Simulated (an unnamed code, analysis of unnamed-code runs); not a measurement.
## LiCl (Fm-3m):Li_i (0), local modes and isotope shifts

Aim: the vibrational modes that Li_i brings to LiCl (Fm-3m) at charge 0. Model: a cell of 54 host atoms with 1 Li put in, relaxed beforehand.

Method: plane-wave PAW DFT, PBE; finite-displacement force constants among the atoms nearest to a defect, the others at rest; PAW set soft_1, in the unnamed code.

### Step 1. Starting point

The cell holds 55 atoms: 28 Li and 27 Cl. Its edges and angles: a = 10.923 Å, b = 10.923 Å, c = 10.923 Å, α = 60.0°, β = 60.0°, γ = 60.0°. It derives from LiCl (space group Fm-3m). Nearest the centre at fractional (0.250, 0.917, 0.250): Li55 at 0.01 Å, Cl16 at 2.25 Å, Cl14 at 2.26 Å, Cl2 at 2.26 Å, Cl32 at 2.27 Å, Li3 at 2.68 Å, Li33 at 2.70 Å, Li21 at 2.70 Å.

The cell's shortest repeat is 10.9 Å.

### Step 2. Vibrational modes, charge 0, moment 1

Forces under small displacements give the force constants. A mode that lives on the defect needs only the atoms around it, at up to six displacements each.

The 17 atoms nearest to the defect's starting centre are displaced in turn, the others stay at rest.

The choice cuts a shell of neighbours at 4.30 Å, so modes on the outermost atoms depend on the cut, which can also split degenerate modes.

File phon.q0_M1/input.yaml:

```yaml
crystal:
  lattice:
    - [0.0, 7.72382158, 7.72382158]
    - [7.72382158, 0.0, 7.72382158]
    - [7.72382158, 7.72382158, 0.0]
  atoms:
    - { symbol: Li, position: [-0.00037106377, -0.00089281079, -0.00202072314] }
    - { symbol: Cl, position: [0.16613231571, 0.16989262823, 0.16456358525] }
    - { symbol: Li, position: [-0.05104483229, 0.01659899422, 0.35039382782] }
    - { symbol: Cl, position: [0.16604524639, 0.16831869203, 0.50141864867] }
    - { symbol: Li, position: [-0.00038595702, -0.00103832555, 0.66928075742] }
    - { symbol: Cl, position: [0.16598920897, 0.16835247796, 0.82965132223] }
    - { symbol: Li, position: [-0.00039388234, 0.33601035772, -0.00199651689] }
    - { symbol: Cl, position: [0.16773960605, 0.4995107018, 0.16607625016] }
    - { symbol: Li, position: [-0.0002713202, 0.33581832378, 0.33215387142] }
    - { symbol: Cl, position: [0.16595481736, 0.49670874134, 0.50146456488] }
    - { symbol: Li, position: [-0.00213926797, 0.33378860386, 0.66693698855] }
    - { symbol: Cl, position: [0.16767942954, 0.49954778325, 0.83239567633] }
    - { symbol: Li, position: [0.0010693419, 0.66626948024, -0.0007597605] }
    - { symbol: Cl, position: [0.1671850175, 0.83194645908, 0.16466447692] }
    - { symbol: Li, position: [-0.00033987831, 0.66467091216, 0.33219776052] }
    - { symbol: Cl, position: [0.16623294269, 0.83218807259, 0.5021927138] }
    - { symbol: Li, position: [-0.00034743226, 0.66472940664, 0.66910344269] }
    - { symbol: Cl, position: [0.16783209577, 0.83291002576, 0.8325103047] }
    - { symbol: Li, position: [0.35148491881, 0.01647134934, -0.05286397463] }
    - { symbol: Cl, position: [0.50317791966, 0.16828899539, 0.16438334401] }
    - { symbol: Li, position: [0.35222291011, 0.01661759814, 0.35040301235] }
    - { symbol: Cl, position: [0.50092390187, 0.16602474964, 0.4993096776] }
    - { symbol: Li, position: [0.33368425147, -0.001155125, 0.66664530336] }
    - { symbol: Cl, position: [0.50291091622, 0.16827249342, 0.82991652625] }
    - { symbol: Li, position: [0.33381125217, 0.33578179649, -0.00204711427] }
    - { symbol: Cl, position: [0.50318440409, 0.49656096963, 0.16445955344] }
    - { symbol: Li, position: [0.33370245435, 0.33348699247, 0.33193421755] }
    - { symbol: Cl, position: [0.50289940374, 0.49675247817, 0.50155446194] }
    - { symbol: Li, position: [0.33361701419, 0.33356681498, 0.66658681655] }
    - { symbol: Cl, position: [0.50156014516, 0.49910627267, 0.83254195915] }
    - { symbol: Li, position: [0.33406038727, 0.66462838587, -0.0020724656] }
    - { symbol: Cl, position: [0.50413507049, 0.83187092176, 0.1649715337] }
    - { symbol: Li, position: [0.35136973967, 0.61439273312, 0.34977450481] }
    - { symbol: Cl, position: [0.50328194529, 0.83093702116, 0.50171808102] }
    - { symbol: Li, position: [0.33391485223, 0.66473128522, 0.66910621805] }
    - { symbol: Cl, position: [0.50335974853, 0.83100764882, 0.82977226549] }
    - { symbol: Li, position: [0.67058090406, -0.0010014934, -0.0019311703] }
    - { symbol: Cl, position: [0.83159329939, 0.16813654765, 0.16453105609] }
    - { symbol: Li, position: [0.66862952645, -0.00124431977, 0.33190125752] }
    - { symbol: Cl, position: [0.83122361105, 0.16842907594, 0.50162862534] }
    - { symbol: Li, position: [0.66825234321, -0.0011658151, 0.66674263738] }
    - { symbol: Cl, position: [0.83407461639, 0.16661182811, 0.83250039485] }
    - { symbol: Li, position: [0.66874104636, 0.3336860465, -0.00359218336] }
    - { symbol: Cl, position: [0.83403151116, 0.49950274856, 0.16614663529] }
    - { symbol: Li, position: [0.66836502946, 0.33357037075, 0.33196857951] }
    - { symbol: Cl, position: [0.83409300317, 0.49913831065, 0.49996213796] }
    - { symbol: Li, position: [0.66857322526, 0.33371047794, 0.66710774498] }
    - { symbol: Cl, position: [0.83412316192, 0.49914109128, 0.83257545525] }
    - { symbol: Li, position: [0.67084791236, 0.66478735052, -0.00200535738] }
    - { symbol: Cl, position: [0.8343591581, 0.83289724176, 0.16616755856] }
    - { symbol: Li, position: [0.67075798637, 0.664754323, 0.33220670786] }
    - { symbol: Cl, position: [0.83157371759, 0.83103725818, 0.50153810037] }
    - { symbol: Li, position: [0.66884457839, 0.66283744833, 0.66704237913] }
    - { symbol: Cl, position: [0.83413327577, 0.83292744666, 0.83258341664] }
    - { symbol: Li, position: [0.25104155999, 0.91683342707, 0.24914079761] }
  host:
    repeats: [3, 3, 3]
    atoms:
      - { symbol: Li, position: [0.0, 0.0, 0.0] }
      - { symbol: Cl, position: [0.5, 0.5, 0.5] }
basis:
  ecutwfc: 420
  xc_grid: 2
hamiltonian:
  xc: pbe
  pseudopotentials: { kind: paw, paw: { folder: soft_1 } }
kpoints:
  mp_grid: { grid: [1, 1, 1] }
magnetization:
  spin_polarized: true
  initial_magnetization: 1
  spin_locking: { lock_magnetization: hard }
scf:
  occupations: { method: fermi_dirac, width: 0.01 }
  max_iter: 80
output: {}
checkpoint:
  read: "../q0_M1.relax_smeared.run"
  write: "../phon.q0_M1.run"
  compress: false
  write_wavefunctions: false
  write_every: 100000
phonons:
  supercell: [1, 1, 1]
  displaced_sites: [1, 2, 3, 4, 6, 8, 13, 15, 16, 18, 20, 24, 31, 32, 34, 39, 54]
```

On the command line:

```sh
> dft run input.yaml --threads 4 --pin off --max-ram 7536MiB --backend cpu --events-out ev --progress --plain --runs-dir out
```

Numbers of over 12 decimals in the logs are rounded to 6 here.

Log:

```text
[... repeated set-up lines and file paths are left out, and long positions are rounded to six places ...]
Engine: dft, aarch64-unknown-linux-gnu
Pseudopotentials: kind: paw
Pseudopotential: Li, paw, valence charge 3, recommended cutoff 420 eV (normal), soft_1/Li.paw
Pseudopotential: Cl, paw, valence charge 7, recommended cutoff 420 eV (normal), soft_1/Cl.paw
Functional definition: PBE
  parameter kappa = 0.804
  parameter beta = 0.066725
  exchange = pbe_x(kappa = kappa, mu = beta*pi^2/3)
  correlation = pbe_c(beta = beta)
Crystal: 55 atoms, lattice volume = 921.567 Å³
Basis set: ecut = 420 eV, 18053 PW (Γ), exchange–correlation on 150×150×150 points (8 copies of the dense FFT grid, shifted against one another)
Bands: 192, of which v1, the nominal top of the filled ones, is band 137 counted from 1 (136 counted from 0)
Symmetry: 1 space group operations
k-points: 1
Non-local potential: Li, projectors of the file, l = 0: 3, l = 1: 2, l = 2: 1
Non-local potential: Cl, projectors of the file, l = 0: 2, l = 1: 2, l = 2: 1
PAW form: soft (Blöchl's): semilocal exchange-correlation on the pseudo side does not see the compensation charge
PAW one-centre angular grid: Li, 110 points (default); XC on 96 Gauss nodes
PAW one-centre angular grid: Cl, 110 points (default); XC on 64 Gauss nodes
Initial density: read from a saved state, or passed on in memory by an earlier SCF of this step, an earlier step, the calling program or the single point that the run made first
Starting moments: Σ|m| = 1 μB on 55 of 55 sites; this step starts from the density that it was given
Initial wavefunctions: those read from a saved state, or passed on in memory by an earlier step or the calling program
Functional: x = pbe(κ = 0.804, μ = 0.219515), c = pbe(β = 0.066725)
iter 1 solved again at ethr=1.00e-12 eV; its pass at ethr=3.10e-3 eV (dr2=4.92e-10 eV) is discarded
SCF iter   1: F=—  HF=-34972.226448 eV  |F-HF|=—  |Δ(HF+E_count)|=         —  Δρ=9.99e-8 (↑9.99e-8 ↓9.53e-8)  dr2=4.95e-10  dr2_m=4.23e-12  M=1.000 μB ∫|m|=1.042 μB  β_m=0.30  ethr=1.00e-12  ⟨swp⟩=4.0  Hψ=1387  notcnv=0
preconditioner: auto → Resta (q_TF=auto, 2.228 Å⁻¹)  ε∞=3.5  [insulator: Δε(μ)=0.616 eV  Ē_g=9.951 eV  σ=0.010 eV  W_gap=1.00  n_scr=168 (ndim 8)  ℏωp=15.6 eV  f_vac=0.000  D(μ)=0.00/eV (n_scr^D=0)  ε∞_Penn≈3.5]
spin=Collinear: Resta preconditioning applied to the charge; magnetization (m = ρ↑ − ρ↓) channel mixes plain (no charge-response kernel on spin).
SCF iter   2: F=—  HF=-34972.226448 eV  |F-HF|=—  |Δ(HF+E_count)|=  8.73e-11  Δρ=7.77e-8 (↑7.77e-8 ↓7.35e-8)  dr2=3.09e-10  dr2_m=2.44e-12  M=1.000 μB ∫|m|=1.042 μB  β_m=0.65  ethr=1.00e-12  ⟨swp⟩=1.0  Hψ=384  notcnv=0
SCF iter   3: F=-34972.226448 eV  HF=-34972.226448 eV  |F-HF|=0.00e0  |Δ(HF+E_count)|=  1.82e-10  Δρ=1.27e-8 (↑1.27e-8 ↓1.23e-8)  dr2=1.01e-11  dr2_m=5.94e-15  M=1.000 μB ∫|m|=1.042 μB  ethr=1.00e-12  ⟨swp⟩=3.0  Hψ=1213  notcnv=0
SCF 1 converged in 3 iterations: F = -34972.226448 eV  dr2 = 1.01e-11
[...]
SCF 2 converged in 8 iterations: F = -34972.226442 eV  dr2 = 2.03e-13
[...]
SCF 3 converged in 3 iterations: F = -34972.226432 eV  dr2 = 2.58e-12
[...]
SCF 4 converged in 7 iterations: F = -34972.226457 eV  dr2 = 7.19e-13
[...]
SCF 5 converged in 3 iterations: F = -34972.226424 eV  dr2 = 2.73e-12
[...]
SCF 6 converged in 7 iterations: F = -34972.226457 eV  dr2 = 7.86e-13
[...]
SCF 7 converged in 3 iterations: F = -34972.226425 eV  dr2 = 2.76e-12
[...]
SCF 8 converged in 7 iterations: F = -34972.226446 eV  dr2 = 2.63e-12
[...]
SCF 9 converged in 3 iterations: F = -34972.226435 eV  dr2 = 3.61e-12
[...]
SCF 10 converged in 8 iterations: F = -34972.226445 eV  dr2 = 3.54e-13
[...]
SCF 11 converged in 3 iterations: F = -34972.226437 eV  dr2 = 4.07e-12
[...]
SCF 12 converged in 7 iterations: F = -34972.226445 eV  dr2 = 2.21e-12
[...]
SCF 13 converged in 3 iterations: F = -34972.226436 eV  dr2 = 3.62e-12
[...]
SCF 14 converged in 7 iterations: F = -34972.226445 eV  dr2 = 1.80e-12
[...]
SCF 99 converged in 3 iterations: F = -34972.226454 eV  dr2 = 4.91e-12
[...]
SCF 100 converged in 7 iterations: F = -34972.226440 eV  dr2 = 1.40e-12
[...]
SCF 101 converged in 3 iterations: F = -34972.226448 eV  dr2 = 5.59e-12
[...]
SCF 102 converged in 7 iterations: F = -34972.226448 eV  dr2 = 1.44e-12
[...]
SCF 103 converged in 3 iterations: F = -34972.226441 eV  dr2 = 5.67e-12
SCF converged after 3 iterations
Magnetization: 1.0000 μB (137.0000 up, 136.0000 down)
Absolute magnetization: 1.0422 μB (∫|ρ↑−ρ↓|, with the PAW one-centre terms)
Spin contamination: 0.0003 ħ² per cell (⟨S²⟩ above its minimum at these occupations)
Per-site moments (μB) at R_I (Å): [(0.00764406, 1.054735), (0.00779664, 0.931001), (0.010389, 0.977347), [... 52 left out ...]
Free energy (F): -34972.226448 eV
Harris-Foulkes:  -34972.226448 eV  (|F-HF|=0.00e0)
Internal energy: -34972.226448 eV  (E = F + TS)
E sigma→0 (E₀):  -34972.226448 eV
Fermi energy:    7.854478 (↑ 8.117386, ↓ 4.785500) eV
--- Per-component energies (eV) ---
  E_band       = -2870.524446
  E_kinetic    = 4618.574938
  E_local      = -9013.490053  (includes V_loc(G=0)·N_el)
  E_nonlocal   = 293.572224
  E_hartree    = 2654.429028
  E_xc         = -3180.831460
  E_vxc        = -3506.369361  (∫ρ·V_xc dr)
  E_paw        = -18473.567012  (= ΣΔE_a)
  E_vpaw       = -571.680035  (= ΣTr[D̂ρ^β])
  E_aug_tail   = 0.009789  (compensation charges beyond the density's cutoff)
  E_ewald      = -11870.923903
  E_smearing   = -0.000000  (= −TS)
  E_closure    = -0.000000  (closes the sum)
  Σ components = -34972.226448   (vs F -34972.226448, Δ=0.00e0)
--- Forces (eV/Å), atoms counted from 1 ---
  atom   1  Li    -0.00159845     0.00494095    -0.00133407
  atom   2  Cl     0.00210762     0.00164097     0.00170828
  atom   3  Li    -0.00288678     0.00186501     0.00327332
  [... 5 atoms left out ...]
  atom   9  Li    -0.00400135    -0.00175227     0.00143372
  [... 4 atoms left out ...]
  atom  14  Cl    -0.00043712    -0.00089921    -0.00359549
  [... 1 atom left out ...]
  atom  16  Cl     0.00156342     0.00501918    -0.00263954
  [... 2 atoms left out ...]
  atom  19  Li     0.00388960     0.00236479    -0.00138606
  [... 1 atom left out ...]
  atom  21  Li    -0.00314136    -0.00562600    -0.00464106
  [... 10 atoms left out ...]
  atom  32  Cl    -0.00177486     0.00240905     0.00108646
  atom  33  Li     0.00345337    -0.00219646     0.00369086
  [... 21 atoms left out ...]
  atom  55  Li    -0.00213124    -0.00024586    -0.00138548
  max |Σ_I F_I| component: 2.81e-6 eV/Å
--- Band table (eV) ---
  k-point 0 ↑: bands = ["-41.8751", "-41.8747", "-41.8745", "-41.8722", [... 184 left out ...] "12.0249", "12.0264", "12.0271", "12.0773"]
  k-point 0 ↓: bands = ["-41.8565", "-41.8561", "-41.8559", "-41.8532", [... 184 left out ...] "12.0610", "12.0624", "12.0631", "12.1255"]
--- Phonons: 102 displaced members + reference (amplitude 0.0025 Å, Σ member SCF iterations 525) ---
  symmetry images taken by strict's conditions (phonons.symmetry_images: auto; settled by no image being taken that strict refuses)
  force constants formed among 17 of 55 sites (Cl 1, Li 2, Cl 3, Li 4, Li 6, Li 8, Cl 13, Cl 15, Li 16, Li 18, Li 20, Li 24, Cl 31, Li 32, Li 34, Cl 39, Li 54); the other 38 at rest. The modes move the named sites alone.
  the frequencies, the zero-point energy and the sums are of the block with the acoustic sum rule laid on its rows. Row sums over every site: 1.9e-4 eV/Å² at the most
  transpose residual: 7.9e-5 eV/Å²
  largest component of a force at the reference: 6.5e-3 eV/Å on a named site, 7.4e-3 eV/Å on a site at rest
  frequencies among the named sites at Γ of the cell (cm⁻¹): 80.97 85.87 86.95 90.21 91.60 91.68 92.88 99.25 101.38 103.98 105.15 115.14 131.14 136.62 140.68 142.63 148.40 178.86 180.61 182.93 183.14 183.31 190.56 194.82 199.81 203.36 204.00 216.36 220.26 [...]
  unstable modes among the named sites: 0
  frequencies as built, with no sum rule (cm⁻¹): 80.96 85.87 86.95 90.20 91.59 91.68 92.88 99.25 101.38 103.97 105.15 115.13 131.14 136.61 140.68 142.62 148.40 178.86 180.61 182.93 183.14 183.31 190.56 194.82 199.81 203.36 204.00 216.36 220.26 226.48 229.12 [...]
  zero-point energy: 0.662210 eV/cell   skipped modes (ω ≤ 0): 0
  not written: the harmonic force-constant file, the file of eigenvectors (these modes' are written with the force constants), the density of states and the dispersion, which are of every site
```

Elapsed: 11 min, on 4 threads of Arm Neoverse V1, shared host; peak memory 1.4 GiB.

Reading the cycles: dr2 is the Hartree energy of the density residual (eV), the measure of convergence; HF is the Harris–Foulkes estimate of the energy, which meets the free energy F at convergence.

Frequencies (cm⁻¹): 81, 86, 87, 90, 92, 92, 93, 99, 101, 104, 105, 115, 131, 137, 141, 143, 148, 179, 181, 183, 183, 183, 191, 195, 200, 203, 204, 216, 220, 226, 229, 236, 238, 245, 254, 256, 258, 260, 273, 274, 279, 281, 282, 284, 305, 306, 311, 332, 454, 457, 458.

The highest modes, neighbours within 0.3 cm⁻¹ together, with the atoms that hold the largest share of the mass-weighted motion:

```csv
mode (cm⁻¹),modes,mostly on,share
458,1,Li55,0.81
457,1,Li55,0.81
454,1,Li55,0.82
332,1,10 Li atoms,0.96
311,1,6 Li atoms,0.85
306,1,6 Li atoms,0.83
305,1,9 Li atoms,0.93
284,1,6 Li atoms,0.93
282,1,4 Li atoms,0.87
281,1,4 Li atoms,0.88
279,1,4 Li atoms,0.90
274,1,5 Li atoms,0.95
```

Displacements in the mode at 458 cm⁻¹, the longest set to 1:

```csv
atom,x,y,z
Li55,0.14,0.70,-0.70
Li19,-0.19,-0.13,0.13
Li33,0.18,-0.09,0.09
Li21,-0.01,0.05,-0.09
Li3,0.00,0.09,-0.06
Cl16,-0.05,-0.05,0.05
Li5,-0.07,0.01,-0.01
Cl2,0.04,-0.05,0.04
```

The same force constants with one atom's mass changed (harmonic; one of equivalent atoms and modes; a selection: the three modes with most weight on each atom were tried, and rows pass where the shift fits the atom's share).

```csv
atom,mass (u),new mass (u),mode (cm⁻¹),with the new mass (cm⁻¹),old over new
Cl14,35.450,36.966,104,103,1.009
Cl14,35.450,36.966,101,100,1.010
Cl14,35.450,36.966,92,91,1.010
Cl16,35.450,36.966,90,90,1.007
Li55,6.940,6.015,458,486,0.943
Li55,6.940,6.015,457,485,0.942
Li55,6.940,6.015,454,482,0.942
```

### Step 3. Results

```yaml
atoms_displaced: 17
highest_modes: 458, 457, 454, 332 cm⁻¹
highest_mode_lies_on: Li55, share 0.81
```

What this shows: The highest mode among the displaced atoms lies at 458 cm⁻¹, with a share of 0.81 on Li55. More than 3 % above the host's highest zone-centre mode (383 cm⁻¹, from a linear-response run of the host's unit cell, which may be at another functional or a lower cutoff, so it is good to some per cent) lie 458 cm⁻¹ (Li55), 457 cm⁻¹ (Li55), 454 cm⁻¹ (Li55). A mode above the host's spectrum can't spread into the crystal, and holding atoms can only lower the highest mode, so that one is local unless the host has higher modes off the zone centre. In the relaxed cell the nearest neighbours of Li55 are Cl16 at 2.26 Å, Cl2 at 2.26 Å and Cl32 at 2.26 Å. Limits: harmonic modes at zero temperature, the far atoms held, one cell of 55 atoms sampled at the zone centre, and PBE's own bond lengths, which move frequencies by a few per cent.

[Logs are printed without paths, hosts, clocks, repeated set-up lines and the standing remarks that a program may print on its own settings, such as how far it seeks lower states.]

[Hosts, paths, dates, database ids (printed as entryN), source tags and the programs' standing remarks are cut or masked in the printed files.]

[For some hosts the program warned that the k-mesh of the response run may be too coarse for force constants and the static dielectric constant; such warnings are not shown here.]
